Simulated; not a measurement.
# V_C-Ga_C in C (Fd-3m), charge −1

One charge state (−1) of a complex in C (Fd-3m), run in a cell of 128 host atoms with 1 site emptied and Ga put on another atom's site.

Program: an electronic-structure code. Level of theory: plane-wave PAW DFT, PBEsol; relaxation and single points of a defect supercell at fixed charge in a uniform background. Results are calculated unless marked as measured.

## 1. The structure

The cell holds 127 atoms: 126 C and 1 Ga. Cell: a = 10.052 Å, b = 10.052 Å, c = 10.052 Å, α = 60.0°, β = 60.0°, γ = 60.0°. It derives from C (space group Fd-3m). Nearest the centre at fractional (0.406, 0.531, 0.531): Ga54 at 0.77 Å, C53 at 1.94 Å, C55 at 1.94 Å, C85 at 1.94 Å, C84 at 1.94 Å, C78 at 1.94 Å, C61 at 1.94 Å, C56 at 2.63 Å. The cell carries charge −1.

Known beforehand: the electronic dielectric constant, 5.87, and the static one, 5.87, from a response run on this crystal (DFPT, PBEsol) at that run's own cell.

The cell's shortest repeat is 10.1 Å.

## 2. Relaxing the atoms, PBEsol

Each atom starts 0.05 Å or so off its site in a random direction: a symmetric start keeps its symmetry, and would miss off-centre moves and Jahn–Teller distortions. Forces are taken at one point at (¼, ¼, ¼). The cell holds 1 electron more than the neutral one, with a uniform background that keeps it neutral on the whole.

qm1.relax/input.yaml

```yaml
crystal:
  lattice:
    - [0.0, 7.10752372, 7.10752372]
    - [7.10752372, 0.0, 7.10752372]
    - [7.10752372, 7.10752372, 0.0]
  atoms:
    - { symbol: C, position: [0.0, 0.0, 0.0] }
    - { symbol: C, position: [0.0625, 0.0625, 0.0625] }
[... 19 atom lines left out ...]
    - { symbol: C, position: [0.0625, 0.5625, 0.5625] }
    - { symbol: C, position: [0.0, 0.5, 0.75] }
    - { symbol: C, position: [0.0625, 0.5625, 0.8125] }
[... 4 atom lines left out ...]
    - { symbol: C, position: [0.0, 0.75, 0.5] }
    - { symbol: C, position: [0.0625, 0.8125, 0.5625] }
    - { symbol: C, position: [0.0, 0.75, 0.75] }
[... 3 atom lines left out ...]
    - { symbol: C, position: [0.25, 0.0, 0.25] }
[... 1 atom line left out ...]
    - { symbol: C, position: [0.25, 0.0, 0.5] }
[... 3 atom lines left out ...]
    - { symbol: C, position: [0.25, 0.25, 0.0] }
[... 3 atom lines left out ...]
    - { symbol: C, position: [0.25, 0.25, 0.5] }
    - { symbol: C, position: [0.3125, 0.3125, 0.5625] }
    - { symbol: C, position: [0.25, 0.25, 0.75] }
    - { symbol: C, position: [0.3125, 0.3125, 0.8125] }
    - { symbol: C, position: [0.25, 0.5, 0.0] }
[... 2 atom lines left out ...]
    - { symbol: C, position: [0.3125, 0.5625, 0.3125] }
    - { symbol: C, position: [0.25, 0.5, 0.5] }
    - { symbol: Ga, position: [0.3125, 0.5625, 0.5625] }
    - { symbol: C, position: [0.25, 0.5, 0.75] }
    - { symbol: C, position: [0.3125, 0.5625, 0.8125] }
[... 2 atom lines left out ...]
    - { symbol: C, position: [0.25, 0.75, 0.25] }
    - { symbol: C, position: [0.3125, 0.8125, 0.3125] }
    - { symbol: C, position: [0.25, 0.75, 0.5] }
    - { symbol: C, position: [0.3125, 0.8125, 0.5625] }
    - { symbol: C, position: [0.25, 0.75, 0.75] }
[... 12 atom lines left out ...]
    - { symbol: C, position: [0.5625, 0.3125, 0.3125] }
    - { symbol: C, position: [0.5, 0.25, 0.5] }
    - { symbol: C, position: [0.5625, 0.3125, 0.5625] }
    - { symbol: C, position: [0.5, 0.25, 0.75] }
    - { symbol: C, position: [0.5625, 0.3125, 0.8125] }
[... 2 atom lines left out ...]
    - { symbol: C, position: [0.5, 0.5, 0.25] }
    - { symbol: C, position: [0.5625, 0.5625, 0.3125] }
    - { symbol: C, position: [0.5625, 0.5625, 0.5625] }
    - { symbol: C, position: [0.5, 0.5, 0.75] }
    - { symbol: C, position: [0.5625, 0.5625, 0.8125] }
[... 1 atom line left out ...]
    - { symbol: C, position: [0.5625, 0.8125, 0.0625] }
    - { symbol: C, position: [0.5, 0.75, 0.25] }
    - { symbol: C, position: [0.5625, 0.8125, 0.3125] }
    - { symbol: C, position: [0.5, 0.75, 0.5] }
[... 13 atom lines left out ...]
    - { symbol: C, position: [0.75, 0.25, 0.25] }
    - { symbol: C, position: [0.8125, 0.3125, 0.3125] }
    - { symbol: C, position: [0.75, 0.25, 0.5] }
    - { symbol: C, position: [0.8125, 0.3125, 0.5625] }
[... 4 atom lines left out ...]
    - { symbol: C, position: [0.75, 0.5, 0.25] }
    - { symbol: C, position: [0.8125, 0.5625, 0.3125] }
    - { symbol: C, position: [0.75, 0.5, 0.5] }
[... 10 atom lines left out ...]
    - { symbol: C, position: [0.8125, 0.8125, 0.8125] }
  host:
    repeats: [4, 4, 4]
    atoms:
      - { symbol: C, position: [0.0, 0.0, 0.0] }
      - { symbol: C, position: [0.25, 0.25, 0.25] }
total_charge: -1
basis:
  ecutwfc: 420
  xc_grid: 2
hamiltonian:
  xc: pbesol
  pseudopotentials: { kind: paw, paw: { folder: soft_1 }, xc_functional: pbe }
kpoints:
  mp_grid: { grid: [1, 1, 1], shift: [0.25, 0.25, 0.25] }
scf:
  occupations: { method: fixed }
  max_iter: 80
output:
  forces: true
  charged_corrections:
    epsilon: 5.87
    static_epsilon: 5.87
    defect_position: [0.40625, 0.53125, 0.53125]
relax:
  f_tol: 0.02
  max_steps: 80
  random_displacement: { amplitude: 0.05, seed: 3664 }
checkpoint:
  write: "../qm1.relax.run"
  compress: false
  write_wavefunctions: true
  write_every: 100000
```

Launch:

```sh
> dft run input.yaml --threads 4 --pin off --max-ram 15073MiB --backend cpu --events-out ev --progress --plain --runs-dir out
```

Numbers of over 12 decimals in the logs are rounded to 6 here.

What it wrote:

```text
[... repeated set-up lines and file paths are left out, and long positions are rounded to six places ...]
Engine: dft, aarch64-unknown-linux-gnu
Pseudopotentials: kind: paw
Pseudopotential: C, paw, valence charge 4, recommended cutoff 420 eV (normal), soft_1/C.paw
Pseudopotential: Ga, paw, valence charge 13, recommended cutoff 420 eV (normal), soft_1/Ga.paw
Functional definition: PBEsol
  exchange = pbesol_x
  correlation = pbesol_c
Crystal: 127 atoms, lattice volume = 718.100 Å³
Basis set: ecut = 420 eV, 14163 PW (Γ), exchange–correlation on 144×144×144 points (8 copies of the dense FFT grid, shifted against one another)
Bands: 386, of which v1, the nominal top of the filled ones, is band 259 counted from 1 (258 counted from 0)
Symmetry: 1 space group operations
k-points: 1
Non-local potential: C, projectors of the file, l = 0: 2, l = 1: 2, l = 2: 1
Non-local potential: Ga, projectors of the file, l = 0: 2, l = 1: 2, l = 2: 3, l = 3: 1
PAW form: soft (Blöchl's): semilocal exchange-correlation on the pseudo side does not see the compensation charge
PAW frozen core: C, regenerated for the run's functional, and the local potential with it (the file was generated under x = pbe(κ = 0.804, μ = 0.219515), c = pbe(β = 0.066725))
PAW frozen core: Ga, regenerated for the run's functional, and the local potential with it (the file was generated under x = pbe(κ = 0.804, μ = 0.219515), c = pbe(β = 0.066725))
PAW one-centre angular grid: C, 110 points (default); XC on 64 Gauss nodes
PAW one-centre angular grid: Ga, 590 points (default); XC on 64 Gauss nodes
Initial density: superposition of atomic densities (chi_scale 0.1, normalization cell, long waves kept (reshape's long-wave potential 0.34 eV rms))
Initial wavefunctions: pseudopotential atomic-orbital guess
Functional: x = pbesol(κ = 0.804, μ = 0.123457), c = pbesol(β = 0.046)
SCF iter   1: F=—  HF=-34824.323157 eV  |F-HF|=—  |Δ(HF+E_count)|=         —  Δρ=1.43e-1  dr2=1.18e2  ethr=3.10e-3  ⟨swp⟩=5.0  Hψ=1303  notcnv=0  defer=125
preconditioner: auto → Resta (q_TF=auto, 2.584 Å⁻¹)  ε∞=4.3  [insulator: Δε(μ)=0.093 eV  Ē_g=17.337 eV  n_scr=180 (ndim 8)  ℏωp=31.5 eV  f_vac=0.000  ε∞_Penn≈4.3]
SCF iter   2: F=—  HF=-34794.366235 eV  |F-HF|=—  |Δ(HF+E_count)|=    3.00e1  Δρ=7.93e-2  dr2=3.75e1  ethr=3.10e-3  ⟨swp⟩=3.0  Hψ=664  notcnv=0  defer=124
SCF iter   3: F=—  HF=-34788.999960 eV  |F-HF|=—  |Δ(HF+E_count)|=    5.37e0  Δρ=5.03e-2  dr2=2.67e1  ethr=3.10e-3  ⟨swp⟩=3.0  Hψ=939  notcnv=0  defer=120
SCF iter   4: F=—  HF=-34783.177308 eV  |F-HF|=—  |Δ(HF+E_count)|=    5.82e0  Δρ=2.49e-2  dr2=6.87e0  ethr=3.10e-3  ⟨swp⟩=3.0  Hψ=488  notcnv=0  defer=125
SCF iter   5: F=—  HF=-34782.376877 eV  |F-HF|=—  |Δ(HF+E_count)|=   8.00e-1  Δρ=2.07e-2  dr2=4.90e0  ethr=1.33e-3  ⟨swp⟩=3.0  Hψ=454  notcnv=0  defer=124
SCF iter   6: F=—  HF=-34781.898647 eV  |F-HF|=—  |Δ(HF+E_count)|=   4.78e-1  Δρ=1.51e-2  dr2=2.61e0  ethr=9.45e-4  ⟨swp⟩=2.0  Hψ=269  notcnv=0  defer=124
SCF iter   7: F=—  HF=-34782.115651 eV  |F-HF|=—  |Δ(HF+E_count)|=   2.17e-1  Δρ=1.55e-2  dr2=2.88e0  ethr=5.05e-4  ⟨swp⟩=2.0  Hψ=396  notcnv=0  defer=121
SCF iter   8: F=—  HF=-34782.056266 eV  |F-HF|=—  |Δ(HF+E_count)|=   5.94e-2  Δρ=1.45e-2  dr2=2.49e0  ethr=5.05e-4  ⟨swp⟩=1.0  Hψ=267  notcnv=0  defer=119
SCF iter   9: F=—  HF=-34781.882947 eV  |F-HF|=—  |Δ(HF+E_count)|=   1.73e-1  Δρ=1.16e-2  dr2=1.60e0  ethr=4.80e-4  ⟨swp⟩=2.0  Hψ=269  notcnv=0  defer=119
SCF iter  10: F=—  HF=-34781.974852 eV  |F-HF|=—  |Δ(HF+E_count)|=   9.19e-2  Δρ=1.63e-2  dr2=3.10e0  ethr=3.08e-4  ⟨swp⟩=3.0  Hψ=270  notcnv=0  defer=119
SCF iter  11: F=—  HF=-34781.855876 eV  |F-HF|=—  |Δ(HF+E_count)|=   1.19e-1  Δρ=1.26e-2  dr2=1.84e0  ethr=3.08e-4  ⟨swp⟩=2.0  Hψ=268  notcnv=0  defer=119
SCF iter  12: F=—  HF=-34781.837783 eV  |F-HF|=—  |Δ(HF+E_count)|=   1.81e-2  Δρ=9.13e-3  dr2=9.78e-1  ethr=3.08e-4  ⟨swp⟩=1.0  Hψ=394  notcnv=0  defer=119
SCF iter  13: F=—  HF=-34781.822164 eV  |F-HF|=—  |Δ(HF+E_count)|=   1.56e-2  Δρ=4.29e-3  dr2=2.09e-1  ethr=1.89e-4  ⟨swp⟩=1.0  Hψ=267  notcnv=0  defer=119
SCF iter  14: F=—  HF=-34781.819343 eV  |F-HF|=—  |Δ(HF+E_count)|=   2.82e-3  Δρ=9.54e-4  dr2=9.60e-3  ethr=4.04e-5  ⟨swp⟩=1.0  Hψ=267  notcnv=0  defer=119
SCF iter  15: F=—  HF=-34781.818696 eV  |F-HF|=—  |Δ(HF+E_count)|=   6.46e-4  Δρ=1.75e-3  dr2=3.54e-2  ethr=1.85e-6  ⟨swp⟩=2.0  Hψ=268  notcnv=0  defer=119
SCF iter  16: F=—  HF=-34781.820071 eV  |F-HF|=—  |Δ(HF+E_count)|=   1.38e-3  Δρ=3.98e-3  dr2=1.83e-1  ethr=1.85e-6  ⟨swp⟩=1.0  Hψ=267  notcnv=0  defer=119  recentre
SCF iter  17: F=—  HF=-34781.818406 eV  |F-HF|=—  |Δ(HF+E_count)|=   1.67e-3  Δρ=1.00e-3  dr2=1.18e-2  ethr=1.85e-6  ⟨swp⟩=2.0  Hψ=268  notcnv=0  defer=119
SCF iter  18: F=—  HF=-34781.818286 eV  |F-HF|=—  |Δ(HF+E_count)|=   1.20e-4  Δρ=2.69e-4  dr2=8.07e-4  ethr=1.85e-6  ⟨swp⟩=1.0  Hψ=267  notcnv=0  defer=119
SCF iter  19: F=—  HF=-34781.818273 eV  |F-HF|=—  |Δ(HF+E_count)|=   1.34e-5  Δρ=7.55e-5  dr2=6.89e-5  ethr=1.56e-7  ⟨swp⟩=1.0  Hψ=267  notcnv=0  defer=119
SCF iter  20: F=—  HF=-34781.818272 eV  |F-HF|=—  |Δ(HF+E_count)|=   7.11e-7  Δρ=3.51e-5  dr2=1.45e-5  ethr=1.33e-8  ⟨swp⟩=1.0  Hψ=267  notcnv=0  defer=119
SCF iter  21: F=-34781.818271 eV  HF=-34781.818272 eV  |F-HF|=8.69e-7  |Δ(HF+E_count)|=   1.82e-7  Δρ=9.96e-6  dr2=1.04e-6  ethr=1.93e-9  ⟨swp⟩=3.0  Hψ=690  notcnv=0
SCF 1 converged in 21 iterations: F = -34781.818271 eV  dr2 = 1.04e-6
  greatest PAW one-centre occupation: 0.999 electrons in one spin orbital (limit 2), on the Ga atom at site 53 (counted from 0), in its partial waves of l = 2
relax step   1: F+E_penalty+E_count = -34781.81827079 eV  Δ(F+E_penalty+E_count) = +0.000e0 eV  max|allowed force component| = 1.609e1 eV/Å  Δτ_max = 0.0000 Å  (21 SCF iters, dr2 threshold 1.00e-5 eV, accepted)
[... the SCF cycles and remarks between the steps are left out from here to the last step ...]
relax step   2: F+E_penalty+E_count = -34792.33801578 eV  Δ(F+E_penalty+E_count) = -1.052e1 eV  max|allowed force component| = 7.670e0 eV/Å  Δτ_max = 0.1366 Å  (15 SCF iters, dr2 threshold 1.00e-4 eV, accepted)
relax step   3: F+E_penalty+E_count = -34795.55171662 eV  Δ(F+E_penalty+E_count) = -3.214e0 eV  max|allowed force component| = 3.832e0 eV/Å  Δτ_max = 0.1880 Å  (16 SCF iters, dr2 threshold 1.00e-4 eV, accepted)
relax step   4: F+E_penalty+E_count = -34796.45537239 eV  Δ(F+E_penalty+E_count) = -9.037e-1 eV  max|allowed force component| = 2.625e0 eV/Å  Δτ_max = 0.2000 Å  (21 SCF iters, dr2 threshold 1.00e-4 eV, accepted)
[...]
SCF iter  15: F=—  HF=-34797.114450 eV  |F-HF|=—  |Δ(HF+E_count)|=   2.67e-3  Δρ=1.48e-3  dr2=2.55e-2  ethr=1.41e-5  ⟨swp⟩=1.0  Hψ=266  notcnv=0  defer=120
SCF iter  16: F=—  HF=-34797.115764 eV  |F-HF|=—  |Δ(HF+E_count)|=   1.31e-3  Δρ=2.22e-3  dr2=5.85e-2  ethr=4.92e-6  ⟨swp⟩=1.0  Hψ=266  notcnv=0  defer=120  recentre
SCF iter  17: F=—  HF=-34797.115791 eV  |F-HF|=—  |Δ(HF+E_count)|=   2.68e-5  Δρ=2.22e-3  dr2=5.85e-2  ethr=4.92e-6  ⟨swp⟩=1.0  Hψ=266  notcnv=0  defer=120
SCF iter  18: F=—  HF=-34797.114832 eV  |F-HF|=—  |Δ(HF+E_count)|=   9.59e-4  Δρ=2.53e-3  dr2=7.47e-2  ethr=4.92e-6  ⟨swp⟩=2.0  Hψ=268  notcnv=0  defer=120
SCF iter  19: F=—  HF=-34797.124330 eV  |F-HF|=—  |Δ(HF+E_count)|=   9.50e-3  Δρ=1.44e-2  dr2=2.48e0  ethr=4.92e-6  ⟨swp⟩=2.0  Hψ=269  notcnv=0  defer=120  recentre
SCF iter  20: F=—  HF=-34797.114634 eV  |F-HF|=—  |Δ(HF+E_count)|=   9.70e-3  Δρ=1.62e-3  dr2=3.14e-2  ethr=4.92e-6  ⟨swp⟩=2.0  Hψ=270  notcnv=0  defer=120
SCF iter  21: F=—  HF=-34797.114494 eV  |F-HF|=—  |Δ(HF+E_count)|=   1.40e-4  Δρ=1.54e-3  dr2=2.74e-2  ethr=4.92e-6  ⟨swp⟩=1.0  Hψ=266  notcnv=0  defer=120
SCF iter  22: F=—  HF=-34797.114371 eV  |F-HF|=—  |Δ(HF+E_count)|=   1.23e-4  Δρ=1.30e-3  dr2=1.97e-2  ethr=4.92e-6  ⟨swp⟩=1.0  Hψ=266  notcnv=0  defer=120
SCF iter  23: F=—  HF=-34797.114360 eV  |F-HF|=—  |Δ(HF+E_count)|=   1.08e-5  Δρ=1.29e-3  dr2=1.92e-2  ethr=3.81e-6  ⟨swp⟩=1.0  Hψ=266  notcnv=0  defer=120
SCF iter  24: F=—  HF=-34797.114221 eV  |F-HF|=—  |Δ(HF+E_count)|=   1.39e-4  Δρ=9.21e-4  dr2=9.93e-3  ethr=3.71e-6  ⟨swp⟩=1.0  Hψ=266  notcnv=0  defer=120
SCF iter  25: F=—  HF=-34797.114129 eV  |F-HF|=—  |Δ(HF+E_count)|=   9.24e-5  Δρ=7.63e-4  dr2=6.87e-3  ethr=1.92e-6  ⟨swp⟩=1.0  Hψ=266  notcnv=0  defer=120
SCF iter  26: F=—  HF=-34797.114025 eV  |F-HF|=—  |Δ(HF+E_count)|=   1.04e-4  Δρ=1.07e-4  dr2=7.30e-5  ethr=1.33e-6  ⟨swp⟩=1.0  Hψ=266  notcnv=0  defer=120
SCF iter  27: F=—  HF=-34797.113434 eV  |F-HF|=—  |Δ(HF+E_count)|=   5.90e-4  Δρ=1.63e-3  dr2=3.20e-2  ethr=1.41e-8  ⟨swp⟩=3.0  Hψ=475  notcnv=0  defer=120
SCF iter  28: F=—  HF=-34797.113417 eV  |F-HF|=—  |Δ(HF+E_count)|=   1.78e-5  Δρ=1.59e-3  dr2=2.88e-2  ethr=1.41e-8  ⟨swp⟩=2.0  Hψ=375  notcnv=0  defer=120
SCF iter  29: F=—  HF=-34797.113348 eV  |F-HF|=—  |Δ(HF+E_count)|=   6.88e-5  Δρ=6.34e-4  dr2=4.70e-3  ethr=1.41e-8  ⟨swp⟩=2.0  Hψ=269  notcnv=0  defer=120
SCF iter  30: F=—  HF=-34797.113341 eV  |F-HF|=—  |Δ(HF+E_count)|=   7.30e-6  Δρ=5.74e-4  dr2=3.85e-3  ethr=1.41e-8  ⟨swp⟩=1.0  Hψ=266  notcnv=0  defer=120
SCF iter  31: F=—  HF=-34797.113315 eV  |F-HF|=—  |Δ(HF+E_count)|=   2.60e-5  Δρ=9.97e-5  dr2=1.20e-4  ethr=1.41e-8  ⟨swp⟩=2.0  Hψ=269  notcnv=0  defer=120
SCF iter  32: F=—  HF=-34797.113315 eV  |F-HF|=—  |Δ(HF+E_count)|=   2.89e-7  Δρ=1.12e-4  dr2=1.52e-4  ethr=1.41e-8  ⟨swp⟩=1.0  Hψ=266  notcnv=0  defer=120
SCF iter  33: F=—  HF=-34797.113314 eV  |F-HF|=—  |Δ(HF+E_count)|=   9.72e-7  Δρ=3.03e-5  dr2=1.11e-5  ethr=1.41e-8  ⟨swp⟩=1.0  Hψ=266  notcnv=0  defer=120
SCF iter  34: F=—  HF=-34797.113314 eV  |F-HF|=—  |Δ(HF+E_count)|=   9.24e-8  Δρ=5.06e-6  dr2=3.01e-7  ethr=2.15e-9  ⟨swp⟩=1.0  Hψ=266  notcnv=0  defer=120
SCF iter  35: F=—  HF=-34797.113314 eV  |F-HF|=—  |Δ(HF+E_count)|=   1.16e-8  Δρ=1.23e-5  dr2=1.78e-6  ethr=5.81e-11  ⟨swp⟩=2.0  Hψ=268  notcnv=0  defer=120
SCF iter  36: F=—  HF=-34797.113314 eV  |F-HF|=—  |Δ(HF+E_count)|=   8.35e-9  Δρ=2.96e-6  dr2=1.05e-7  ethr=5.81e-11  ⟨swp⟩=1.0  Hψ=266  notcnv=0  defer=120
SCF iter  37: F=-34797.113314 eV  HF=-34797.113314 eV  |F-HF|=7.33e-8  |Δ(HF+E_count)|=  3.57e-10  Δρ=2.70e-6  dr2=8.42e-8  ethr=1.93e-11  ⟨swp⟩=2.0  Hψ=592  notcnv=0
SCF 8 converged in 37 iterations: F = -34797.113314 eV  dr2 = 8.42e-8
relax step   8: F+E_penalty+E_count = -34797.11331377 eV  Δ(F+E_penalty+E_count) = -6.541e-3 eV  max|allowed force component| = 1.466e-2 eV/Å  Δτ_max = 0.0080 Å  (37 SCF iters, accepted)
NSCF: frozen V_eff on 1 k-points
the band table was solved once a step of the walk had ended and its energy, with any forces and stress, was formed, with the checks that follow a solve (1780 applications of the Hamiltonian). They found nothing against the state; [...]
SCF converged after 37 iterations
Free energy (F): -34797.113314 eV
Harris-Foulkes:  -34797.113314 eV  (|F-HF|=7.33e-8)
Internal energy: -34797.113314 eV  (E = F + TS)
E sigma→0 (E₀):  -34797.113314 eV
Fermi energy:    15.295787 eV
--- Per-component energies (eV) ---
  E_band       = 2313.001432
  E_kinetic    = 11510.704292
  E_local      = -8167.531797  (includes V_loc(G=0)·N_el)
  E_nonlocal   = 2810.827231
  E_hartree    = 2524.098344
  E_xc         = -6061.384311
  E_vxc        = -7488.964346  (∫ρ·V_xc dr)
  E_paw        = -14064.528098  (= ΣΔE_a)
  E_vpaw       = -1400.232926  (= ΣTr[D̂ρ^β])
  E_aug_tail   = 0.002332  (compensation charges beyond the density's cutoff)
  E_ewald      = -23352.822947
  E_core_change = 3.521640  (= ΣΔE_core)
  E_smearing   = -0.000000  (= −TS)
  E_closure    = 0.000000  (closes the sum)
  E_deformation_potential = -21.888000  (in the stress; not in F)
  Σ components = -34797.113314   (vs F -34797.113314, Δ=0.00e0)
--- Forces (eV/Å), atoms counted from 1 ---
  atom   1  C      0.00101194     0.00023525     0.00152641
  atom   2  C      0.00078032    -0.00034035    -0.00018048
  [... 50 atoms left out ...]
  atom  53  C      0.00326811     0.00535101    -0.00314401
  atom  54  Ga     0.00603743     0.01466399    -0.01165447
  atom  55  C     -0.00541876    -0.00230314    -0.00074549
  [... 5 atoms left out ...]
  atom  61  C     -0.00122530     0.00346295    -0.00278372
  [... 16 atoms left out ...]
  atom  78  C      0.00384445    -0.00064880    -0.00188170
  [... 5 atoms left out ...]
  atom  84  C      0.00086670    -0.00116651     0.00241491
  atom  85  C      0.00164509     0.00180182     0.00032218
  atom  86  C     -0.00068281    -0.00139803     0.00148759
  [... 3 atoms left out ...]
  atom  90  C     -0.00606020    -0.00284473     0.00514417
  [... 1 atom left out ...]
  atom  92  C      0.00031325     0.00318631    -0.00264230
  [... 35 atoms left out ...]
  max |Σ_I F_I| component: 1.07e-5 eV/Å
--- Charged-cell corrections in eV (Makov–Payne, q = -1.000 e, ε = 5.870) ---
  F (periodic)     = -34797.113314  (uncorrected; the corrections below are reported, never added to it)
  E_corr1          = +0.395605  (monopole, q²α_M/2εL)
  F Makov-Payne    = -34796.717709  (F + E_corr1; no measured alignment; for a localised charge, not one spread in a band: unchecked)
  no potential alignment in this run, which stands beside a crystal: run the host's input off dft write-host-input, and read the two finished runs by dft place-levels (neither reads a slab, a wire or a sheet, whose cell leaves a vacuum)
--- Band table (eV) ---
  k-point 0: bands = ["-8.0408", "-7.1819", "-6.6422", "-6.6352", [... 378 left out ...] "24.3481", "24.3606", "24.4822", "24.5148"]
--- Relaxed structure (8 steps of the walk, 7 accepted, 0 SCFs on fresh bases) ---
  F+E_penalty+E_count = -34797.11331377 eV   max|allowed force component| = 1.466e-2 eV/Å
  atoms:
    - { symbol: C, position: [-0.000578, 0.001090, -0.000188] }
    - { symbol: C, position: [0.062102, 0.063595, 0.062310] }
    [... 50 atoms left out ...]
    - { symbol: C, position: [0.251470, 0.493515, 0.491960] }
    - { symbol: Ga, position: [0.405691, 0.532611, 0.530822] }
    - { symbol: C, position: [0.250580, 0.494886, 0.764643] }
    [... 5 atoms left out ...]
    - { symbol: C, position: [0.250177, 0.765270, 0.493492] }
    [... 16 atoms left out ...]
    - { symbol: C, position: [0.560815, 0.298828, 0.568570] }
    [... 5 atoms left out ...]
    - { symbol: C, position: [0.561197, 0.569947, 0.298221] }
    - { symbol: C, position: [0.559907, 0.571482, 0.569947] }
    - { symbol: C, position: [0.500044, 0.503237, 0.752818] }
    [... 3 atoms left out ...]
    - { symbol: C, position: [0.499093, 0.753773, 0.246614] }
    [... 1 atom left out ...]
    - { symbol: C, position: [0.499940, 0.753822, 0.501776] }
    [... 35 atoms left out ...]
```

Wall time 3.5 min (4 threads of Arm Neoverse V2, shared host); peak memory 1.9 GiB.

Relaxation path:

```csv
step,energy less that of the first step (eV),largest force component (eV/Å)
1,0.0000,16.0868
2,-10.5197,7.6696
3,-13.7334,3.8315
4,-14.6371,2.6245
5,-15.2365,0.7173
6,-15.2885,0.1544
7,-15.2810,0.2207
8,-15.2950,0.0147
```

Relaxation step 7 was tried and not accepted.

The atoms that moved most (Å, from the sites as typed, ahead of the random displacement, the mean shift of all atoms taken out):

```
atom      dx      dy      dz  length
Ga54  -0.441   0.439   0.443   0.763
 C78  -0.057   0.033  -0.116   0.134
 C55   0.064   0.110  -0.040   0.133
 C84  -0.052  -0.109   0.036   0.126
 C61   0.059  -0.044   0.102   0.126
 C85   0.113   0.036   0.038   0.125
 C53  -0.107  -0.045  -0.043   0.124
C116   0.035  -0.027  -0.026   0.051
```

The largest force component ends at 0.0147 eV/Å, within the tolerance of 0.02 eV/Å. The energy fell by 15.30 eV, counted from the randomly displaced start.

Neighbours of the ideal centre at the end:

```
atom  distance (Å)
Ga54         0.011
 C53         2.019
 C85         2.021
 C78         2.022
 C84         2.027
 C55         2.032
 C61         2.037
 C79         2.647
 C48         2.650
 C90         2.660
 C77         2.661
 C60         2.663
 C83         2.664
 C46         2.665
 C52         2.667
 C86         2.671
```

(Part 1 of 2 ends here.)

[Logs are printed without paths, hosts, clocks, repeated set-up lines and the standing remarks that a program may print on its own settings, such as how far it seeks lower states.]

[Hosts, paths, dates, database ids (printed as entryN), source tags and the programs' standing remarks are cut or masked in the printed files.]

[A defect's name tells the site on which it was built; relaxed atoms can leave that site.]

[For some hosts the program warned that the k-mesh of the response run may be too coarse for force constants and the static dielectric constant; such warnings are not shown here.]
